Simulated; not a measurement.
# As (R-3m, 2 atoms in the cell): energy less the reference against volume, fitted and tested on a withheld row

The database entry behind the starting cell differs from later determinations by our own check (old inner coordinate), so it need not match the best structure at ambient conditions.

System: As (R-3m, 2 atoms in the cell), 2 As in the cell. From the study “Phonons of As (R-3m, 2 atoms in the cell) against volume”.

Method: DFT PBEsol, scalar-relativistic, plane waves, PAW; PAW set soft_1. Settings shared by all rows: cutoff 420 eV, 15×15×15 k-mesh. The PAW files were made for PBE; the program adapts parts of them to the functional of the run, but their partial waves stay those of PBE, an approximation that was not tested in this session. Only the zone centre was solved, so an instability at another wavevector cannot show here.

Each row is one cell with its response, relaxed at fixed volume as far as symmetry leaves anything free; energies are extrapolated to zero smearing, and E0 is that at rest; shape and atoms are relaxed in each cell where symmetry leaves them free; all runs use 15×15×15 k points and Methfessel-Paxton smearing of 0.2 eV.

Results; the value marked ? is withheld:

| volume (Å³/atom) | energy less the reference (meV/atom) |
| --- | --- |
| 18.767 | 43.17 |
| 19.184 | 26.25 |
| 19.602 | 14.03 |
| 20.019 | 5.92 |
| 20.436 | 1.41 |
| 20.644 | 0.34 |
| 20.853 | 0.00 |
| 21.27 | 1.27 |
| 21.687 | 4.78 |
| 22.104 | ? |

**Question.** What energy less the reference should the row at volume = 22.104 Å³/atom hold? Fit a suitable law to the other rows.

**Law.** Energy against volume follows the Birch–Murnaghan form, which is a polynomial in the Eulerian strain: third order, a cubic in t = (V/20.644)^(−2/3) − 1. In symbols, E = c0 + c1 t + c2 t² + c3 t³, with energy less the reference in meV/atom.

**Fit.** Least squares on 9 rows gives c0 = 0.35035, c1 = 104.941, c2 = 7780.71 and c3 = 8657.82.

```csv
volume (Å³/atom),t,computed,fit,computed − fit
18.767,0.065613,43.17,43.177,-0.007
19.184,0.050114,26.25,26.240,0.010
19.602,0.035132,14.03,14.016,0.014
20.019,0.020707,5.92,5.936,-0.016
20.436,0.006774,1.41,1.421,-0.011
20.644,0,0.34,0.350,-0.010
20.853,-0.0066929,0.00,-0.006,0.006
21.27,-0.019718,1.27,1.240,0.030
21.687,-0.032325,4.78,4.796,-0.016
```

The slope vanishes at t = -0.006821, so the minimum lies at V = 20.644 × (1 + t)^(−3/2) = 20.86 Å³/atom. There B = V d²E/dV² = (4/9)(1 + t)² (d²E/dt²) / V = 51.2 GPa.

**Prediction.** At volume = 22.104 Å³/atom, t = -0.044534, so the law predicts 10.343 meV/atom. The computed value is 10.11 meV/atom, 0.233 below the prediction. The row lies beyond the fitted rows, so this is an extrapolation. The miss is 15 times the rms residual of the fit, 0.015.

Measured cost of this study's runs, whether or not they are used above (PBEsol, As, 2 atoms, k-mesh 15×15×15, cutoff 420 eV), all on 4 threads of Intel Xeon at 2.70GHz, shared host:

| run | runs | wall time |
| --- | --- | --- |
| cell relaxation | 11 | 15 to 31 s each |
| DFPT phonons | 10 | 62 to 73 s each |

[Logs are printed without paths, hosts, clocks, repeated set-up lines and the standing remarks that a program may print on its own settings, such as how far it seeks lower states.]

[Hosts, paths, dates, database ids (printed as entryN), source tags and the programs' standing remarks are cut or masked in the printed files.]
